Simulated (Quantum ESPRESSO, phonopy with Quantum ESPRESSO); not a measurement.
# PbF2 (Fluorocronite): linear response and finite displacements

Do displaced supercells give the phonons of PbF2 (Fluorocronite) that linear response gives?

Calculated with Quantum ESPRESSO 7.5; DFT LDA, scalar-relativistic, plane waves, PseudoDojo norm-conserving pseudopotentials.

The database entry behind the starting cell differs from later determinations by our own check (0.1 to 0.3 % short, probably kX units), so it need not match the best structure at ambient conditions.

**1. The structure**

It takes space group Fm-3m (No. 225, cubic). Conventional cell: a = 5.927 Å, b = 5.927 Å, c = 5.927 Å, α = 90.00°, β = 90.00°, γ = 90.00°. Nearest to Pb lie 8 F at 2.57 Å. Nearest to F lie 4 Pb at 2.57 Å. Farther neighbours and most contacts between anions are not listed.

As a file:

```
Pb F
1.0
    -2.96366    0.00000    2.96366
     0.00000    2.96366    2.96366
    -2.96366    2.96366    0.00000
Pb F
1 2
Direct
  0.00000 0.00000 0.00000
  0.75000 0.75000 0.75000
  0.25000 0.25000 0.25000
```

**2. A first look**

Before anything dear is run, a loose run with smearing shows whether this is a metal and how far the cell is from rest.

File probe.in:

```
&control
   calculation = 'scf'
   prefix = 'x'
   outdir = './tmp'
   pseudo_dir = './pseudo'
   tprnfor = .true.
   tstress = .true.
   verbosity = 'high'
/
&system
   ibrav = 2
   celldm(1) = 11.20101145
   nat = 3
   ntyp = 2
   ecutwfc = 84.0
   occupations = 'smearing'
   smearing = 'gaussian'
   degauss = 0.01
/
&electrons
   conv_thr = 1.0d-07
   mixing_beta = 0.7
   electron_maxstep = 100
/
ATOMIC_SPECIES
 Pb    207.2000  Pb.upf
 F      18.9984  F.upf
ATOMIC_POSITIONS crystal
 Pb     0.000000000   0.000000000   0.000000000
 F      0.750000000   0.750000000   0.750000000
 F      0.250000000   0.250000000   0.250000000
K_POINTS automatic
 6 6 6 0 0 0
```

Command:

```sh
OMP_NUM_THREADS=1 mpirun -n 4 pw.x -nk 4 -in probe.in > probe.out
```

Log:

```text
[banners, grids, parts of the stress and lines that vanish by symmetry left out]
Program PWSCF v.7.5
     bravais-lattice index     =            2
     lattice parameter (alat)  =      11.2010  a.u.
[...]
kinetic-energy cutoff     =      84.0000  Ry
     charge density cutoff     =     336.0000  Ry
     scf convergence threshold =      1.0E-07
[...]
Exchange-correlation= SLA  PW   NOGX NOGC
                           (   1   4   0   0   0   0   0)
[...]
48 Sym. Ops., with inversion, found
[...]
(     0          1          0      )
                  (     0          0          1      )
[...]
(  0.0000000  1.0000000  0.0000000 )
                  (  0.0000000  0.0000000  1.0000000 )
[...]
(     1          0         -1      )
                  (     0          0         -1      )
[...]
(     0          1         -1      )
                  (     0          1          0      )
[...]
( -1.0000000  0.0000000  0.0000000 )
                  (  0.0000000  1.0000000  0.0000000 )
[...]
number of k points=    16  Gaussian smearing, width (Ry)=  0.0100
[...]
End of self-consistent calculation
[...]
the Fermi energy is     5.4909 ev
!    total energy              =    -238.99816736 Ry
[...]
convergence has been achieved in   8 iterations
[...]
atom    1 type  1   force =     0.00000000    0.00000000    0.00000000
     atom    2 type  2   force =     0.00000000    0.00000000   -0.00000000
     atom    3 type  2   force =    -0.00000000   -0.00000000    0.00000000
[...]
Total force =     0.000000     Total SCF correction =     0.000000
[...]
total   stress  (Ry/bohr**3)                   (kbar)     P=      -45.40
[...]
XML data file, charge density, pseudopotentials, collected wavefunctions

   JOB DONE.
```

Wall time 3.8 s (4 MPI ranks of Intel Xeon 6975P-C (Granite Rapids), shared host); 14 s of CPU time.

Numbers from this step:

```yaml
volume_per_atom: 17.35 Å³
pressure: -4.54 GPa
gap_on_the_k_mesh: 4.286 eV
```

A gap of 4.3 eV opens on this mesh, so the crystal is taken as an insulator; the start stands at -4.5 GPa.

**3. Relaxing the cell and atoms**

The relaxation runs at a cutoff a fifth above that of the response, since stress converges more slowly with the basis than frequencies do. Forces and stress are brought to rest with tight thresholds.

File relax.in:

```
&control
   calculation = 'vc-relax'
   prefix = 'x'
   outdir = './tmp'
   pseudo_dir = './pseudo'
   tprnfor = .true.
   tstress = .true.
   forc_conv_thr = 2.0d-05
   etot_conv_thr = 1.0d-07
   nstep = 40
/
&system
   ibrav = 2
   celldm(1) = 11.20101145
   nat = 3
   ntyp = 2
   ecutwfc = 101
   occupations = 'fixed'
   nbnd = 16
/
&electrons
   conv_thr = 1.0d-11
   mixing_beta = 0.7
   electron_maxstep = 100
/
&ions
/
&cell
   press_conv_thr = 0.2
/
ATOMIC_SPECIES
 Pb    207.2000  Pb.upf
 F      18.9984  F.upf
ATOMIC_POSITIONS crystal
 Pb     0.000000000   0.000000000   0.000000000
 F      0.750000000   0.750000000   0.750000000
 F      0.250000000   0.250000000   0.250000000
K_POINTS automatic
 6 6 6 0 0 0
```

Command:

```sh
OMP_NUM_THREADS=1 mpirun -n 4 pw.x -nk 4 -in relax.in > relax.out
```

Log:

```text
[banners, grids, parts of the stress and lines that vanish by symmetry left out]
[banner, memory and clock lines left out]
Program PWSCF v.7.5

[...]
kinetic-energy cutoff     =     101.0000  Ry
     charge density cutoff     =     404.0000  Ry
     scf convergence threshold =      1.0E-11
[...]
energy convergence thresh.=      1.0E-07
     force convergence thresh. =      2.0E-05
     press convergence thresh. =      2.0E-01
     Exchange-correlation= SLA  PW   NOGX NOGC
                           (   1   4   0   0   0   0   0)
[...]
48 Sym. Ops., with inversion, found
[...]
number of k points=    16
[...]
End of self-consistent calculation
[...]
highest occupied, lowest unoccupied level (ev):     4.7813    9.0676
!    total energy              =    -238.99821686 Ry
[...]
convergence has been achieved in  19 iterations
[...]
atom    1 type  1   force =     0.00000000    0.00000000    0.00000000
     atom    2 type  2   force =     0.00000000    0.00000000    0.00000000
     atom    3 type  2   force =     0.00000000    0.00000000    0.00000000
     Total force =     0.000000     Total SCF correction =     0.000000
[...]
total   stress  (Ry/bohr**3)                   (kbar)     P=      -45.37
[...]
number of bfgs steps    =   0
[...]
CELL_PARAMETERS (alat= 11.20101145)
[...]
ATOMIC_POSITIONS (crystal)
Pb               0.0000000000        0.0000000000        0.0000000000
F                0.7500000000        0.7500000000        0.7500000000
F                0.2500000000        0.2500000000        0.2500000000
[...]
New effective cutoffs (rho, wfc):  410.01  102.57
[...]
End of self-consistent calculation
[...]
highest occupied, lowest unoccupied level (ev):     5.1468    9.4340
!    total energy              =    -239.00027196 Ry
[...]
convergence has been achieved in   7 iterations
[...]
atom    1 type  1   force =    -0.00000000   -0.00000000   -0.00000000
     atom    2 type  2   force =    -0.00000000   -0.00000000    0.00000000
     atom    3 type  2   force =     0.00000000    0.00000000    0.00000000
     Total force =     0.000000     Total SCF correction =     0.000000
[...]
total   stress  (Ry/bohr**3)                   (kbar)     P=      -29.21
[...]
number of bfgs steps    =   1
[...]
CELL_PARAMETERS (alat= 11.20101145)
[...]
ATOMIC_POSITIONS (crystal)
Pb              -0.0000000000       -0.0000000000        0.0000000000
[...]
New effective cutoffs (rho, wfc):  419.74  105.01
[...]
End of self-consistent calculation
[...]
highest occupied, lowest unoccupied level (ev):     5.7238   10.0073
!    total energy              =    -239.00152456 Ry
[...]
convergence has been achieved in  10 iterations
[...]
atom    1 type  1   force =     0.00000000    0.00000000    0.00000000
     atom    2 type  2   force =     0.00000000    0.00000000    0.00000000
     atom    3 type  2   force =    -0.00000000    0.00000000   -0.00000000
     Total force =     0.000000     Total SCF correction =     0.000000
[...]
total   stress  (Ry/bohr**3)                   (kbar)     P=       -0.87
[...]
number of bfgs steps    =   2
[...]
CELL_PARAMETERS (alat= 11.20101145)
[...]
ATOMIC_POSITIONS (crystal)
[...]
New effective cutoffs (rho, wfc):  420.04  105.08
[...]
End of self-consistent calculation
[...]
highest occupied, lowest unoccupied level (ev):     5.7416   10.0249
!    total energy              =    -239.00152553 Ry
[...]
convergence has been achieved in   7 iterations
[...]
atom    1 type  1   force =    -0.00000000   -0.00000000    0.00000000
     atom    2 type  2   force =     0.00000000    0.00000000   -0.00000000
     atom    3 type  2   force =     0.00000000   -0.00000000    0.00000000
     Total force =     0.000000     Total SCF correction =     0.000000
[...]
total   stress  (Ry/bohr**3)                   (kbar)     P=        0.06
[...]
number of bfgs steps    =   3
[...]
small trust_radius: resetting bfgs history
[...]
CELL_PARAMETERS (alat= 11.20101145)
[...]
ATOMIC_POSITIONS (crystal)
[...]
New effective cutoffs (rho, wfc):  420.03  105.08
[...]
End of self-consistent calculation
[...]
highest occupied, lowest unoccupied level (ev):     5.7411   10.0244
!    total energy              =    -239.00152553 Ry
[...]
convergence has been achieved in   5 iterations
[...]
atom    1 type  1   force =     0.00000000    0.00000000   -0.00000000
     atom    2 type  2   force =    -0.00000000   -0.00000000   -0.00000000
     atom    3 type  2   force =     0.00000000    0.00000000    0.00000000
     Total force =     0.000000     Total SCF correction =     0.000000
[...]
total   stress  (Ry/bohr**3)                   (kbar)     P=        0.03
[...]
bfgs converged in   5 scf cycles and   4 bfgs steps
[...]
End of BFGS Geometry Optimization
     Final enthalpy           =    -239.0015255339 Ry
     File ./tmp/x.bfgs deleted, as requested
[...]
CELL_PARAMETERS (alat= 11.20101145)
[...]
ATOMIC_POSITIONS (crystal)
[...]
F                0.7500000000        0.7500000000        0.7500000000
F                0.2500000000        0.2500000000        0.2500000000
[...]
Final scf calculation at the relaxed structure.
[...]
kinetic-energy cutoff     =     101.0000  Ry
     charge density cutoff     =     404.0000  Ry
     scf convergence threshold =      1.0E-13
[...]
press convergence thresh. =      2.0E-01
     Exchange-correlation= SLA  PW   NOGX NOGC
                           (   1   4   0   0   0   0   0)
[...]
48 Sym. Ops., with inversion, found
[...]
number of k points=    16
[...]
End of self-consistent calculation
[...]
highest occupied, lowest unoccupied level (ev):     5.7411   10.0244
!    total energy              =    -239.00151640 Ry
[...]
convergence has been achieved in  15 iterations
[...]
atom    1 type  1   force =     0.00000000    0.00000000   -0.00000000
     atom    2 type  2   force =     0.00000000    0.00000000   -0.00000000
     atom    3 type  2   force =     0.00000000    0.00000000   -0.00000000
     Total force =     0.000000     Total SCF correction =     0.000000
[...]
total   stress  (Ry/bohr**3)                   (kbar)     P=       -0.00
[...]
XML data file, charge density, pseudopotentials, collected wavefunctions
```

Run time: 26 s. Hardware: 4 MPI ranks.

Step by step:

| step | energy less that of the first step (eV) | largest force (eV/Å) | pressure (GPa) | volume (Å³) |
| --- | --- | --- | --- | --- |
| 1 | 0.0000 | 0.0000 | -4.54 | 52.06 |
| 2 | -0.0280 | 0.0000 | -2.92 | 50.87 |
| 3 | -0.0450 | 0.0000 | -0.09 | 49.11 |
| 4 | -0.0450 | 0.0000 | 0.01 | 49.06 |
| 5 | -0.0450 | 0.0000 | 0.00 | 49.06 |
| 6 | -0.0449 | 0.0000 | 0.00 | 49.06 |

| conventional cell, symmetrised | before | after | change |
| --- | --- | --- | --- |
| a (Å) | 5.927 | 5.811 | -2.0 % |
| b (Å) | 5.927 | 5.811 | -2.0 % |
| c (Å) | 5.927 | 5.811 | -2.0 % |
| volume (Å³/atom) | 17.35 | 16.35 | -5.8 % |

The relaxed structure:

```
CELL_PARAMETERS angstrom
-2.90553 0.00000 2.90553
0.00000 2.90553 2.90553
-2.90553 2.90553 0.00000
ATOMIC_POSITIONS crystal
Pb 0.00000 0.00000 0.00000
F 0.75000 0.75000 0.75000
F 0.25000 0.25000 0.25000
```

The last row of the table of steps is pw.x's closing run on a basis chosen anew for the final cell, so its energy can jump.

Read from the output:

| Item | Value |
| --- | --- |
| volume per atom | 16.35 Å³ |
| pressure | 0 GPa |
| gap on the k-mesh | 4.283 eV |

The volume changes by -5.8 % from the cell with which this run began.

**4. Ground state**

The response is built on this ground state, so it is converged far tighter than an energy would need. With a gap, occupations are fixed, which also allows the response to an electric field.

File scf.in:

```
&control
   calculation = 'scf'
   prefix = 'x'
   outdir = './tmp'
   pseudo_dir = './pseudo'
   tprnfor = .true.
   tstress = .true.
/
&system
   ibrav = 2
   celldm(1) = 10.98130646
   nat = 3
   ntyp = 2
   ecutwfc = 84.0
   occupations = 'fixed'
   nbnd = 16
/
&electrons
   conv_thr = 1.0d-12
   mixing_beta = 0.7
   electron_maxstep = 100
/
ATOMIC_SPECIES
 Pb    207.2000  Pb.upf
 F      18.9984  F.upf
ATOMIC_POSITIONS crystal
 Pb     0.000000000   0.000000000   0.000000000
 F      0.750000000   0.750000000   0.750000000
 F      0.250000000   0.250000000   0.250000000
K_POINTS automatic
 6 6 6 0 0 0
```

Command:

```sh
OMP_NUM_THREADS=1 mpirun -n 4 pw.x -nk 4 -in scf.in > scf.out
```

Log:

```text
[banners, grids, parts of the stress and lines that vanish by symmetry left out]
[banner, memory and clock lines left out]
Program PWSCF v.7.5

[...]
kinetic-energy cutoff     =      84.0000  Ry
     charge density cutoff     =     336.0000  Ry
     scf convergence threshold =      1.0E-12
[...]
Exchange-correlation= SLA  PW   NOGX NOGC
                           (   1   4   0   0   0   0   0)
[...]
48 Sym. Ops., with inversion, found
[...]
number of k points=    16
[...]
End of self-consistent calculation
[...]
highest occupied, lowest unoccupied level (ev):     5.7411   10.0244
!    total energy              =    -239.00146677 Ry
[...]
convergence has been achieved in  14 iterations
[...]
atom    1 type  1   force =    -0.00000000   -0.00000000    0.00000000
     atom    2 type  2   force =     0.00000000    0.00000000    0.00000000
     atom    3 type  2   force =    -0.00000000   -0.00000000   -0.00000000
     Total force =     0.000000     Total SCF correction =     0.000000
[...]
total   stress  (Ry/bohr**3)                   (kbar)     P=       -0.06
[...]
XML data file, charge density, pseudopotentials, collected wavefunctions
```

Run time: 4.3 s. Hardware: 4 MPI ranks; 17 s of CPU time.

This step gave:

* pressure: -0.006000 GPa

The cell stands at -0.0060 GPa, close enough for phonons.

(Part 1 of 4 ends here.)

[Host names and launcher messages were left out of these logs when they were recorded.]

[Logs are printed without paths, hosts, clocks, repeated set-up lines and the standing remarks that a program may print on its own settings, such as how far it seeks lower states.]

[Hosts, paths, dates, database ids (printed as entryN), source tags and the programs' standing remarks are cut or masked in the printed files.]
